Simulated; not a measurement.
**Charge state +1 of Ta_Si in SiO2 (P3_121)**

Aim: the structure, spin and electronic states of Ta_Si in SiO2 (P3_121) with charge +1. The model is a cell of 72 host atoms with 1 Si taken out and 1 Ta put in.

Calculated with an electronic-structure code; plane-wave PAW DFT, r2SCAN; relaxation and single points of a defect supercell at fixed charge in a uniform background.

## (1) The structure

The cell holds 72 atoms: 23 Si, 48 O and 1 Ta. Its edges and angles: a = 9.842 Å, b = 9.842 Å, c = 10.833 Å, α = 90.0°, β = 90.0°, γ = 120.0°. It derives from SiO2 (space group P3_121). Nearest the centre at fractional (0.266, 0.266, 0.500): Ta10 at 0.00 Å, O9 at 1.61 Å, O14 at 1.61 Å, O16 at 1.62 Å, O4 at 1.62 Å, Si30 at 3.06 Å, Si38 at 3.06 Å, Si12 at 3.06 Å. The cell carries charge +1.

Coordinates:

```xyz
72
Lattice="9.8422 0.0000 0.0000 -4.9211 8.5236 0.0000 0.0000 0.0000 10.8331" Properties=species:S:1:pos:R:3 pbc="T T T"
Si    1.3066    2.2631    0.0000
Si   -1.1539    1.9987    3.6110
Si    2.3079    0.0000    1.8055
O     0.3072    1.7610    4.2497
O     0.7818    3.6474    0.6387
O    -1.0891    3.1152    2.4442
O     1.3715    1.1466    1.1668
O     3.2424    0.6144    2.9723
O     2.7678    2.5008    4.7778
Ta    1.3066    2.2631    5.4165
Si   -1.1539    1.9987    9.0276
Si    2.3079    0.0000    7.2220
O     0.3072    1.7610    9.6663
O     0.7818    3.6474    6.0552
O    -1.0891    3.1152    7.8608
O     1.3715    1.1466    6.5833
O     3.2424    0.6144    8.3889
O     2.7678    2.5008   10.1944
Si   -1.1539    6.5249    0.0000
Si   -3.6145    6.2605    3.6110
Si   -0.1527    4.2618    1.8055
O    -2.1533    6.0228    4.2497
O    -1.6787    7.9092    0.6387
O    -3.5496    7.3770    2.4442
O    -1.0891    5.4084    1.1668
O     0.7818    4.8762    2.9723
O     0.3072    6.7626    4.7778
Si   -1.1539    6.5249    5.4165
Si   -3.6145    6.2605    9.0276
Si   -0.1527    4.2618    7.2220
O    -2.1533    6.0228    9.6663
O    -1.6787    7.9092    6.0552
O    -3.5496    7.3770    7.8608
O    -1.0891    5.4084    6.5833
O     0.7818    4.8762    8.3889
O     0.3072    6.7626   10.1944
Si    6.2277    2.2631    0.0000
Si    3.7672    1.9987    3.6110
Si    7.2290    0.0000    1.8055
O     5.2283    1.7610    4.2497
O     5.7029    3.6474    0.6387
O     3.8320    3.1152    2.4442
O     6.2926    1.1466    1.1668
O     8.1635    0.6144    2.9723
O     7.6889    2.5008    4.7778
Si    6.2277    2.2631    5.4165
Si    3.7672    1.9987    9.0276
Si    7.2290    0.0000    7.2220
O     5.2283    1.7610    9.6663
O     5.7029    3.6474    6.0552
O     3.8320    3.1152    7.8608
O     6.2926    1.1466    6.5833
O     8.1635    0.6144    8.3889
O     7.6889    2.5008   10.1944
Si    3.7672    6.5249    0.0000
Si    1.3066    6.2605    3.6110
Si    4.7684    4.2618    1.8055
O     2.7678    6.0228    4.2497
O     3.2424    7.9092    0.6387
O     1.3715    7.3770    2.4442
O     3.8320    5.4084    1.1668
O     5.7029    4.8762    2.9723
O     5.2283    6.7626    4.7778
Si    3.7672    6.5249    5.4165
Si    1.3066    6.2605    9.0276
Si    4.7684    4.2618    7.2220
O     2.7678    6.0228    9.6663
O     3.2424    7.9092    6.0552
O     1.3715    7.3770    7.8608
O     3.8320    5.4084    6.5833
O     5.7029    4.8762    8.3889
O     5.2283    6.7626   10.1944
```

The host's dielectric constants go in as inputs: (2.49, 2.49, 2.52) for the electrons alone, (4.64, 4.64, 4.86) with the ions, computed on the host (DFPT, PBEsol, on the r2SCAN cell), and a cell off the functional's own equilibrium shifts the ionic part.

The cell's shortest repeat is 9.8 Å.

## (2) Relaxing the atoms, r2SCAN

Random displacements of about 0.05 Å break the site symmetry at the start, so that the relaxation can reach a distorted minimum if there is one. Forces are taken at one point at (¼, ¼, ¼). The cell holds 1 electron fewer than the neutral one, with a uniform background that keeps it neutral on the whole.

Input file qp1.relax/input.yaml:

```yaml
crystal:
  lattice:
    - [4.92110207, 0.0, 0.0]
    - [-2.46055103, 4.2617994, 0.0]
    - [0.0, 0.0, 5.41653476]
  atoms:
    - { symbol: Si, position: [0.53102872, 0.53102872, 0.0] }
    - { symbol: Si, position: [0.0, 0.46897128, 0.66666667] }
    - { symbol: Si, position: [0.46897128, 0.0, 0.33333333] }
    - { symbol: O, position: [0.26903805, 0.413213, 0.78458424] }
    - { symbol: O, position: [0.586787, 0.85582505, 0.11791757] }
    - { symbol: O, position: [0.14417495, 0.73096195, 0.4512509] }
    - { symbol: O, position: [0.413213, 0.26903805, 0.21541576] }
    - { symbol: O, position: [0.73096195, 0.14417495, 0.5487491] }
    - { symbol: O, position: [0.85582505, 0.586787, 0.88208243] }
  supercell: [2, 2, 2]
  defects: [{ substitution: { at: 9, symbol: Ta } }]
total_charge: 1
basis:
  ecutwfc: 500
  xc_grid: 2
hamiltonian:
  xc: r2scan
  pseudopotentials: { kind: paw, paw: { folder: soft_1 } }
kpoints:
  mp_grid: { grid: [1, 1, 1], shift: [0.25, 0.25, 0.25] }
scf:
  occupations: { method: fixed }
  max_iter: 100
output:
  forces: true
  charged_corrections: { epsilon: [2.49, 2.49, 2.52], static_epsilon: [4.64, 4.64, 4.86] }
relax:
  f_tol: 0.02
  max_steps: 80
  random_displacement: { amplitude: 0.05, seed: 5320 }
checkpoint:
  write: "../qp1.relax.run"
  compress: false
  write_wavefunctions: true
  write_every: 100000
```

Launch:

```console
dft run input.yaml --threads 4 --pin off --max-ram 15073MiB --backend cpu --events-out ev --progress --plain --runs-dir out
```

Numbers of over 12 decimals in the logs are rounded to 6 here.

Log:

```text
[... repeated set-up lines and file paths are left out, and long positions are rounded to six places ...]
Engine: dft, aarch64-unknown-linux-gnu
Pseudopotentials: kind: paw
Pseudopotential: Si, paw, valence charge 4, recommended cutoff 500 eV (meta_gga), soft_1/Si.paw
Pseudopotential: O, paw, valence charge 6, recommended cutoff 500 eV (meta_gga), soft_1/O.paw
Pseudopotential: Ta, paw, valence charge 13, recommended cutoff 500 eV (meta_gga), soft_1/Ta.paw
Functional definition: r2SCAN
  parameter k0 = 0.174
  parameter k1 = 0.065
  parameter a1 = 4.9479
  exchange = r2scan_x(k0 = k0, k1 = k1, a1 = a1)
  correlation = r2scan_c
Crystal: 72 atoms, lattice volume = 908.797 Å³
Basis set: ecut = 500 eV, 23025 PW (Γ), exchange–correlation on 144×144×160 points (8 copies of the dense FFT grid, shifted against one another)
Bands: 268, of which v1, the nominal top of the filled ones, is band 196 counted from 1 (195 counted from 0)
Symmetry: 1 space group operations
k-points: 1
Non-local potential: Si, projectors of the file, l = 0: 2, l = 1: 2, l = 2: 1
Non-local potential: O, projectors of the file, l = 0: 2, l = 1: 2, l = 2: 1
Non-local potential: Ta, projectors of the file, l = 0: 3, l = 1: 2, l = 2: 2, l = 3: 1
PAW form: soft (Blöchl's): semilocal exchange-correlation on the pseudo side does not see the compensation charge
PAW frozen core: Si, regenerated for the run's functional (the file was generated under x = pbe(κ = 0.804, μ = 0.219515), c = pbe(β = 0.066725))
PAW frozen core: O, regenerated for the run's functional (the file was generated under x = pbe(κ = 0.804, μ = 0.219515), c = pbe(β = 0.066725))
PAW frozen core: Ta, regenerated for the run's functional (the file was generated under x = pbe(κ = 0.804, μ = 0.219515), c = pbe(β = 0.066725))
PAW one-centre angular grid: Si, 302 points (default); XC on 160 Gauss nodes
PAW one-centre angular grid: O, 302 points (default); XC on 160 Gauss nodes
PAW one-centre angular grid: Ta, 590 points (default); XC on 160 Gauss nodes
Initial density: superposition of atomic densities (chi_scale 0.1, normalization cell, long waves kept (reshape's long-wave potential 0.45 eV rms))
Initial wavefunctions: pseudopotential atomic-orbital guess
Functional: x = r2scan, c = r2scan; τ floored in thin density (d = 2e-4 eV/Å³)
SCF iter   1: F=—  HF=-52058.583907 eV  |F-HF|=—  |Δ(HF+E_count)|=         —  Δρ=1.36e-1  dr2=1.56e2  dr2_τ=1.78e1  ethr=3.10e-3  ⟨swp⟩=5.0  Hψ=873  notcnv=0  defer=70
preconditioner: auto → Resta (q_TF=auto, 2.372 Å⁻¹)  ε∞=2.6  [insulator: Δε(μ)=4.544 eV  Ē_g=18.982 eV  n_scr=212 (ndim 8)  ℏωp=24.1 eV  f_vac=0.004  ε∞_Penn≈2.6]
SCF iter   2: F=—  HF=-52019.603560 eV  |F-HF|=—  |Δ(HF+E_count)|=    3.90e1  Δρ=4.52e-2  dr2=1.09e1  dr2_τ=3.00e0  ethr=3.10e-3  ⟨swp⟩=4.0  Hψ=636  notcnv=0  defer=70
SCF iter   3: F=—  HF=-52022.220584 eV  |F-HF|=—  |Δ(HF+E_count)|=    2.62e0  Δρ=2.15e-2  dr2=2.47e0  dr2_τ=1.88e-1  ethr=2.79e-3  ⟨swp⟩=3.0  Hψ=587  notcnv=0  defer=69
SCF iter   4: F=—  HF=-52022.621706 eV  |F-HF|=—  |Δ(HF+E_count)|=   4.01e-1  Δρ=3.17e-3  dr2=5.59e-2  dr2_τ=2.13e-2  ethr=6.29e-4  ⟨swp⟩=4.0  Hψ=475  notcnv=0  defer=70
SCF iter   5: F=—  HF=-52022.644274 eV  |F-HF|=—  |Δ(HF+E_count)|=   2.26e-2  Δρ=1.16e-3  dr2=8.50e-3  dr2_τ=1.41e-3  ethr=1.42e-5  ⟨swp⟩=3.0  Hψ=399  notcnv=0  defer=70
SCF iter   6: F=—  HF=-52022.646223 eV  |F-HF|=—  |Δ(HF+E_count)|=   1.95e-3  Δρ=4.35e-4  dr2=1.27e-3  dr2_τ=1.61e-4  ethr=2.17e-6  ⟨swp⟩=2.0  Hψ=462  notcnv=0  defer=70
SCF iter   7: F=—  HF=-52022.646908 eV  |F-HF|=—  |Δ(HF+E_count)|=   6.85e-4  Δρ=9.61e-5  dr2=7.14e-5  dr2_τ=6.22e-6  ethr=3.24e-7  ⟨swp⟩=2.0  Hψ=374  notcnv=0  defer=70
SCF iter   8: F=-52022.646981 eV  HF=-52022.646983 eV  |F-HF|=1.84e-6  |Δ(HF+E_count)|=   7.52e-5  Δρ=3.51e-5  dr2=8.36e-6  dr2_τ=9.65e-7  ethr=2.55e-9  ⟨swp⟩=5.0  Hψ=977  notcnv=0
SCF 1 converged in 8 iterations: F = -52022.646981 eV  dr2 = 8.36e-6
  greatest PAW one-centre occupation: 1.000 electrons in one spin orbital (limit 2), on the Ta atom at site 9 (counted from 0), in its partial waves of l = 0
relax step   1: F+E_penalty+E_count = -52022.64698111 eV  Δ(F+E_penalty+E_count) = +0.000e0 eV  max|allowed force component| = 1.891e1 eV/Å  Δτ_max = 0.0000 Å  (8 SCF iters, dr2 threshold 1.00e-5 eV, accepted)
[... the SCF cycles and remarks between the steps are left out from here to the last step ...]
relax step   2: F+E_penalty+E_count = -52030.97245846 eV  Δ(F+E_penalty+E_count) = -8.325e0 eV  max|allowed force component| = 3.059e0 eV/Å  Δτ_max = 0.1987 Å  (6 SCF iters, dr2 threshold 1.00e-4 eV, accepted)
relax step   3: F+E_penalty+E_count = -52032.94883851 eV  Δ(F+E_penalty+E_count) = -1.976e0 eV  max|allowed force component| = 6.971e-1 eV/Å  Δτ_max = 0.2000 Å  (7 SCF iters, dr2 threshold 1.00e-4 eV, accepted)
relax step   4: F+E_penalty+E_count = -52032.96063948 eV  Δ(F+E_penalty+E_count) = -1.180e-2 eV  max|allowed force component| = 5.710e-1 eV/Å  Δτ_max = 0.1633 Å  (7 SCF iters, dr2 threshold 3.04e-5 eV, accepted)
relax step   5: F+E_penalty+E_count = -52033.02877144 eV  Δ(F+E_penalty+E_count) = -6.813e-2 eV  max|allowed force component| = 5.050e-2 eV/Å  Δτ_max = 0.0651 Å  (6 SCF iters, dr2 threshold 2.04e-5 eV, accepted)
SCF iter   1: F=—  HF=-52033.025168 eV  |F-HF|=—  |Δ(HF+E_count)|=         —  Δρ=1.10e-3  dr2=7.27e-3  dr2_τ=9.23e-2  ethr=2.69e-5  ⟨swp⟩=5.0  Hψ=537  notcnv=0  defer=70
SCF iter   2: F=—  HF=-52033.029429 eV  |F-HF|=—  |Δ(HF+E_count)|=   4.26e-3  Δρ=6.56e-4  dr2=2.72e-3  dr2_τ=1.35e-4  ethr=1.85e-6  ⟨swp⟩=2.0  Hψ=473  notcnv=0  defer=70
SCF iter   3: F=—  HF=-52033.029114 eV  |F-HF|=—  |Δ(HF+E_count)|=   3.15e-4  Δρ=2.94e-4  dr2=5.41e-4  dr2_τ=1.03e-4  ethr=6.94e-7  ⟨swp⟩=2.0  Hψ=384  notcnv=0  defer=70
SCF iter   4: F=—  HF=-52033.029052 eV  |F-HF|=—  |Δ(HF+E_count)|=   6.15e-5  Δρ=1.03e-4  dr2=4.74e-5  dr2_τ=6.11e-6  ethr=1.38e-7  ⟨swp⟩=2.0  Hψ=366  notcnv=0  defer=68
SCF iter   5: F=—  HF=-52033.029811 eV  |F-HF|=—  |Δ(HF+E_count)|=   7.58e-4  Δρ=3.92e-5  dr2=1.27e-5  dr2_τ=1.58e-6  ethr=1.21e-8  ⟨swp⟩=2.0  Hψ=379  notcnv=0  defer=66
SCF iter   6: F=—  HF=-52033.029810 eV  |F-HF|=—  |Δ(HF+E_count)|=   1.12e-6  Δρ=1.73e-5  dr2=2.15e-6  dr2_τ=2.83e-7  ethr=3.23e-9  ⟨swp⟩=2.0  Hψ=367  notcnv=0  defer=66
SCF iter   7: F=—  HF=-52033.029809 eV  |F-HF|=—  |Δ(HF+E_count)|=   5.25e-7  Δρ=6.24e-6  dr2=2.74e-7  dr2_τ=1.92e-8  ethr=5.50e-10  ⟨swp⟩=2.0  Hψ=321  notcnv=0  defer=66
SCF iter   8: F=-52033.029809 eV  HF=-52033.029809 eV  |F-HF|=1.13e-8  |Δ(HF+E_count)|=   4.24e-8  Δρ=1.74e-6  dr2=2.27e-8  dr2_τ=2.66e-9  ethr=2.55e-11  ⟨swp⟩=5.0  Hψ=846  notcnv=0
SCF 6 converged in 8 iterations: F = -52033.029809 eV  dr2 = 2.27e-8
relax step   6: F+E_penalty+E_count = -52033.02980896 eV  Δ(F+E_penalty+E_count) = -1.038e-3 eV  max|allowed force component| = 1.357e-2 eV/Å  Δτ_max = 0.0167 Å  (8 SCF iters, accepted)
NSCF: frozen V_eff on 1 k-points
the band table was solved once a step of the walk had ended and its energy, with any forces and stress, was formed, with the checks that follow a solve (1456 applications of the Hamiltonian). They found nothing against the state; [...]
iter 1 solved again at ethr=5.85e-12 eV; its pass at ethr=3.10e-3 eV (dr2=2.29e-8 eV) is discarded
SCF iter   1: F=—  HF=-52033.029809 eV  |F-HF|=—  |Δ(HF+E_count)|=         —  Δρ=1.74e-6  dr2=2.27e-8  dr2_τ=2.66e-9  ethr=5.85e-12  ⟨swp⟩=1.0  Hψ=747  notcnv=0
SCF iter   2: F=-52033.029809 eV  HF=-52033.029809 eV  |F-HF|=4.80e-10  |Δ(HF+E_count)|=  8.00e-10  Δρ=5.71e-7  dr2=2.63e-9  dr2_τ=6.94e-10  ethr=5.79e-12  ⟨swp⟩=4.0  Hψ=680  notcnv=0
SCF 7 converged in 2 iterations: F = -52033.029809 eV  dr2 = 2.63e-9
NSCF: frozen V_eff on 1 k-points
the band table was solved once a step of the walk had ended and its energy, with any forces and stress, was formed, with the checks that follow a solve (946 applications of the Hamiltonian). They found nothing against the state; [...]
SCF converged after 2 iterations
Free energy (F): -52033.029809 eV
Harris-Foulkes:  -52033.029809 eV  (|F-HF|=4.80e-10)
Internal energy: -52033.029809 eV  (E = F + TS)
E sigma→0 (E₀):  -52033.029809 eV
Fermi energy:    2.292806 eV
--- Per-component energies (eV) ---
  E_band       = -2161.864157
  E_kinetic    = 9726.358353
  E_local      = -24459.386522  (includes V_loc(G=0)·N_el)
  E_nonlocal   = 2959.582933
  E_hartree    = 8998.344135
  E_xc         = -4962.911790
  E_vxc        = -6414.866242  (∫ρ·V_xc dr)
  E_paw        = -28216.010875  (= ΣΔE_a)
  E_vpaw       = -2368.957393  (= ΣTr[D̂ρ^β])
  E_aug_tail   = 0.013499  (compensation charges beyond the density's cutoff)
  E_vtau       = 398.703379  (kinetic-family band-sum trace: ∫τ·v_τ [+ j·A + Jᵃ·Aᵃ] dr)
  E_ewald      = -16074.971871
  E_core_change = -4.047673  (= ΣΔE_core)
  E_smearing   = -0.000000  (= −TS)
  E_closure    = 0.000000  (closes the sum)
  E_deformation_potential = 12.112545  (in the stress; not in F)
  Σ components = -52033.029809   (vs F -52033.029809, Δ=0.00e0)
--- Forces (eV/Å), atoms counted from 1 ---
  atom   1  Si     0.00178837     0.00110518    -0.00347517
  atom   2  Si    -0.01350617     0.00118339    -0.00501180
  [... 1 atom left out ...]
  atom   4  O      0.00796332    -0.00392562     0.01073600
  [... 4 atoms left out ...]
  atom   9  O     -0.00291062     0.00628741     0.00396101
  atom  10  Ta    -0.00292058    -0.00620701     0.00231146
  [... 1 atom left out ...]
  atom  12  Si     0.00712936    -0.00800394     0.00583478
  [... 1 atom left out ...]
  atom  14  O      0.00695944     0.00000912    -0.00298022
  [... 1 atom left out ...]
  atom  16  O     -0.00577585     0.00437825    -0.00893692
  [... 13 atoms left out ...]
  atom  30  Si    -0.00445556    -0.00070494     0.00182906
  [... 1 atom left out ...]
  atom  32  O     -0.00237113     0.00064823    -0.00055208
  [... 5 atoms left out ...]
  atom  38  Si     0.00292297    -0.00528446    -0.00372743
  [... 34 atoms left out ...]
  max |Σ_I F_I| component: 9.65e-4 eV/Å
--- Charged-cell corrections in eV (Makov–Payne, q = +1.000 e, ε = [4.640, 4.640, 4.860]) ---
  F (periodic)     = -52033.029809  (uncorrected; the corrections below are reported, never added to it)
  E_corr1          = +0.447975  (monopole, q²α_M/2ε̄L, of the cell on which ε is isotropic)
  F Makov-Payne    = -52032.581834  (F + E_corr1; no measured alignment; for a localised charge, not one spread in a band: unchecked)
  no potential alignment in this run, which stands beside a crystal: run the host's input off dft write-host-input, and read the two finished runs by dft place-levels (neither reads a slab, a wire or a sheet, whose cell leaves a vacuum)
--- Band table (eV) ---
  k-point 0: bands = ["-66.7887", "-32.9026", "-32.8891", "-32.8644", [... 260 left out ...] "15.0167", "15.0666", "15.0879", "15.1595"]
--- Relaxed structure (6 steps of the walk, 6 accepted, 0 SCFs on fresh bases) ---
  F+E_penalty+E_count = -52033.02980896 eV   max|allowed force component| = 1.357e-2 eV/Å
  atoms:
    - { symbol: Si, position: [0.270986, 0.271148, 0.000237] }
    - { symbol: Si, position: [-0.009556, 0.233612, 0.323410] }
    [... 1 atom left out ...]
    - { symbol: O, position: [0.130381, 0.203949, 0.376403] }
    [... 4 atoms left out ...]
    - { symbol: O, position: [0.461227, 0.303907, 0.434850] }
    - { symbol: Ta, position: [0.277882, 0.277861, 0.500175] }
    [... 1 atom left out ...]
    - { symbol: Si, position: [0.233343, -0.009729, 0.676922] }
    [... 1 atom left out ...]
    - { symbol: O, position: [0.303761, 0.461108, 0.565563] }
    [... 1 atom left out ...]
    - { symbol: O, position: [0.203656, 0.130140, 0.623791] }
    [... 13 atoms left out ...]
    - { symbol: Si, position: [0.228399, 0.517135, 0.677657] }
    [... 1 atom left out ...]
    - { symbol: O, position: [0.295425, 0.936746, 0.558739] }
    [... 5 atoms left out ...]
    - { symbol: Si, position: [0.517346, 0.228665, 0.322739] }
    [... 34 atoms left out ...]
```

The job ended after 2.1 min (4 threads of Arm Neoverse V1, shared host; peak memory 2.2 GiB).

Step by step:

```csv
step,energy less that of the first step (eV),largest force component (eV/Å)
1,0.0000,18.9105
2,-8.3255,3.0591
3,-10.3019,0.6971
4,-10.3137,0.5710
5,-10.3818,0.0505
6,-10.3828,0.0136
```

The atoms that moved most (Å, from the sites as typed, ahead of the random displacement, the mean shift of all atoms taken out):

```csv
atom,dx,dy,dz,length
O9,0.276,0.089,-0.069,0.299
O14,-0.061,0.282,0.069,0.297
Si38,0.200,-0.050,-0.117,0.237
Si30,-0.144,0.145,0.117,0.236
O40,0.167,-0.077,-0.078,0.199
O35,-0.138,0.078,0.121,0.199
O42,0.137,-0.078,-0.120,0.198
O34,-0.150,0.103,0.078,0.198
```

The largest force component ends at 0.0136 eV/Å, within the tolerance of 0.02 eV/Å. The energy fell by 10.38 eV, counted from the randomly displaced start.

Neighbours of Ta10 at the end:

```csv
atom,distance (Å)
O14,1.833
O9,1.833
O4,1.838
O16,1.838
Si38,3.260
Si30,3.260
Si2,3.260
Si12,3.260
```

(Part 1 of 2 ends here.)

[Logs are printed without paths, hosts, clocks, repeated set-up lines and the standing remarks that a program may print on its own settings, such as how far it seeks lower states.]

[Hosts, paths, dates, database ids (printed as entryN), source tags and the programs' standing remarks are cut or masked in the printed files.]

[A defect's name tells the site on which it was built; relaxed atoms can leave that site.]

[For some hosts the program warned that the k-mesh of the response run may be too coarse for force constants and the static dielectric constant; such warnings are not shown here.]
